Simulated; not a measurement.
## Starting-point dependence of the GW gap of CdTe (F-43m)

How much of the starting functional survives in the G0W0 gap of CdTe (F-43m)?

Main program and level: unnamed code; G0W0 on several functionals, plane waves, PAW.

Report form: the programs' logs are mostly left out.

In doubt: masses and optical values from hybrid runs of this build are listed as unsure (steps 3, 4), which bears on the screening that GW takes from such a start.

### 1. Starting point

The structure is cubic, space group F-43m (No. 216). Conventional cell: a = 6.480 Å, b = 6.480 Å, c = 6.480 Å, α = 90.00°, β = 90.00°, γ = 90.00°. Nearest to Cd lie 4 Te at 2.81 Å. Nearest to Te lie 4 Cd at 2.81 Å. Farther neighbours and most contacts between anions are not listed.

The cell and positions come from the Crystallography Open Database and are kept as given unless a step says otherwise. Spin-orbit coupling is left out unless a step names it. The default PAW set here is soft_1. Its files were made with PBE.

### 2. G0W0 on PBE

G0W0 replaces the xc potential by the self-energy, built once from these orbitals. Only a window of levels is corrected, while the sums run over the empty bands that the input names.

This step: G0W0 on PBE, plane waves, PAW.

input.yaml reads:

```yaml
crystal:
  lattice:
    - [0.0, 3.24, 3.24]
    - [3.24, 0.0, 3.24]
    - [3.24, 3.24, 0.0]
  atoms:
    - { symbol: Cd, position: [0.0, 0.0, 0.0] }
    - { symbol: Te, position: [0.25, 0.25, 0.25] }
kpoints:
  mp_grid: { grid: [4, 4, 4] }
hamiltonian:
  xc: pbe
  pseudopotentials: { kind: paw, paw: { folder: "./paw" } }
scf:
  occupations: { method: fixed }
gw:
  n_empty_bands: 203
  ecut_chi: 120
  qp_bands: [v2, c2]
  qp_kpoints: band_edges
  screening: { model: contour_deformation }
```

Started as:

```console
$ dft run input.yaml --threads 3 --pin off --max-ram 92160MiB --backend cuda --events-out ev --progress --plain --runs-dir out --devices 1 --max-vram 13GiB
```

The job ended after 21 s (1 × NVIDIA H100 80GB HBM3 (shared by 6 runs) with 3 threads of AMD EPYC 7R13 (Zen 3), shared host; peak memory 1.2 GiB).

Numbers from this step:

| Item | Value |
| --- | --- |
| bands summed | 221 |
| RPA ε∞ on this mesh (eigenvalues) | 26.22, 26.22, 26.22 |
| plane waves in the screening matrix | 181 |
| q-points in the mesh | 64 |
| G0W0 gap on the mesh | 1.366 eV |
| k of the valence top | 0, 0, 0 |
| k of the conduction bottom | 0, 0, 0 |
| starting gap on the mesh | 0.7600 eV |
| Z at the valence top | 0.7367 |
| Z at the conduction bottom | 0.7586 |
| least direct G0W0 gap on the computed points | 1.366 eV |

The gap on the mesh goes from 0.76 eV to 1.37 eV, a correction of +0.61 eV. Between the two edge states, bare exchange in place of the xc potential would open the gap by 6.00 eV, and correlation takes back 5.39 eV.

### 3. G0W0 on HSE06

One-shot GW remembers its start. Another functional's orbitals and levels show by how much.

This step: G0W0 on HSE06, plane waves, PAW.

Changes to input.yaml since step 2:

```diff
@@ -11,3 +11,3 @@
 hamiltonian:
-  xc: pbe
+  xc: hse06
   pseudopotentials: { kind: paw, paw: { folder: "./paw" } }
```

Wall time 38 s (1 × NVIDIA H100 80GB HBM3 (shared by 6 runs) with 3 threads); peak memory 1.3 GiB.

This step gave:

```
bands summed                                 : 221
RPA ε∞ on this mesh (eigenvalues)            : 8.883, 8.883, 8.883
plane waves in the screening matrix          : 181
q-points in the mesh                         : 64
G0W0 gap on the mesh                         : 1.890 eV
k of the valence top                         : 0, 0, 0
k of the conduction bottom                   : 0, 0, 0
starting gap on the mesh                     : 1.650 eV
Z at the valence top                         : 0.7822
Z at the conduction bottom                   : 0.8026
least direct G0W0 gap on the computed points : 1.890 eV
```

Against the run with 4×4×4 mesh, 203 empty bands, screening to 120 eV on PBE, the gap moves by +0.52 eV, while the start moved by +0.89 eV.

### 4. G0W0 on PBE0

This step: G0W0 on PBE0, plane waves, PAW.

Changes to input.yaml since step 3:

```diff
@@ -11,3 +11,3 @@
 hamiltonian:
-  xc: hse06
+  xc: pbe0
   pseudopotentials: { kind: paw, paw: { folder: "./paw" } }
```

Wall time 31 s (1 × NVIDIA H100 80GB HBM3 (shared by 6 runs) with 3 threads); peak memory 1.3 GiB; 20 s of CPU time.

Numbers from this step:

```
bands summed                                 : 221
RPA ε∞ on this mesh (eigenvalues)            : 7.161, 7.161, 7.161
plane waves in the screening matrix          : 181
G0W0 gap on the mesh                         : 2.090 eV
k of the valence top                         : 0, 0, 0
k of the conduction bottom                   : 0, 0, 0
starting gap on the mesh                     : 2.291 eV
least direct G0W0 gap on the computed points : 2.090 eV
```

Against the run with 4×4×4 mesh, 203 empty bands, screening to 120 eV on HSE06, the gap moves by +0.20 eV, while the start moved by +0.64 eV.

### 5. Side by side

All on the 4×4×4 mesh with 203 empty bands and screening to 120 eV. Times are wall times on 1 × NVIDIA H100 80GB HBM3 (shared by 6 runs) with 3 threads of AMD EPYC 7R13 (Zen 3), shared host, good to a factor of about two.

```
start  starting gap (eV)  shift (eV)  G0W0 gap (eV)  RPA ε∞ (harmonic mean)  Z (valence, conduction)  time
  PBE               0.76       +0.61           1.37                   26.22               0.74, 0.76  21 s
HSE06               1.65       +0.24           1.89                    8.88               0.78, 0.80  38 s
 PBE0               2.29       −0.20           2.09                    7.16               0.80, 0.82  31 s
```

How the two edges are built up, in eV (the quasiparticle level is the starting level plus Σx plus Σc less Vxc):

```
  run               edge  start      Σx     Σc     Vxc     Z    QP
  PBE        valence top   7.48  -17.93   1.52  -15.90  0.74  6.97
  PBE  conduction bottom   8.24   -9.35  -3.87  -13.32  0.76  8.34
HSE06        valence top   6.98  -17.74   1.32  -16.16  0.78  6.72
HSE06  conduction bottom   8.63   -8.86  -3.78  -12.61  0.80  8.61
 PBE0        valence top   6.64  -17.74   1.23  -16.49  0.80  6.61
 PBE0  conduction bottom   8.93   -8.84  -3.69  -12.30  0.82  8.70
```

For a hybrid start, Vxc holds its share of exact exchange.

### 6. What came out

```json
{"G0W0@PBE": "1.37 eV (start 0.76 eV)", "G0W0@HSE06": "1.89 eV (start 1.65 eV)", "G0W0@PBE0": "2.09 eV (start 2.29 eV)", "known limits": "not at the basis limit; mesh may overstate the screening; no spin-orbit coupling; coarse k mesh"}
```

What this shows: The starting gaps span 1.53 eV and the G0W0 gaps 0.72 eV. Between PBE and PBE0, 0.72 eV of the 1.53 eV survives, 47 %. PBE0 screens less than PBE (ε∞ 7.16 against 26.22). Of the 0.72 eV by which its G0W0 gap is higher, the correlation part gives +0.47 eV, and exchange with the one-particle terms, which follow the orbitals, +0.25 eV. On PBE0 the correction is negative: that start lies above its own G0W0 value. The smallest correction, −0.20 eV, is on PBE0, the start nearest to reproducing itself, though another is as near within the errors. Bands and cutoff are finite, so the gap is not at the basis limit. The miss can reach some tenths of an eV and take either sign; the mesh is an error of its own. The 4×4×4 mesh is coarse for this cell (its supercell is 18 Å along the shortest edge). The RPA ε∞ on it, from the PBE start, is 26.22; such meshes misread the long-range screening, most where the gap is narrow. The program warns that the mesh is coarse for exact exchange, which bears on the hybrid start's gap. For the PBE start: The RPA ε∞ on this mesh reaches over 25; with a narrow direct gap a coarse mesh can overstate it, and the correction is then too small. The many-body steps are scalar-relativistic: spin-orbit coupling is not in them.

[Paths, hosts, dates, memory and timing lines, banners, echoed tables and standing remarks are left out of the program output.]

[Logs are printed without paths, hosts, clocks, repeated set-up lines and the standing remarks that a program may print on its own settings, such as how far it seeks lower states.]

[Runs of the session that timed out or met a known fault of the program may be left out.]

[Cells called generated may have been cut or substituted from an entry of the Crystallography Open Database or the Materials Project.]

[Hosts, paths, dates, database ids (printed as entryN), source tags and the programs' standing remarks are cut or masked in the printed files.]
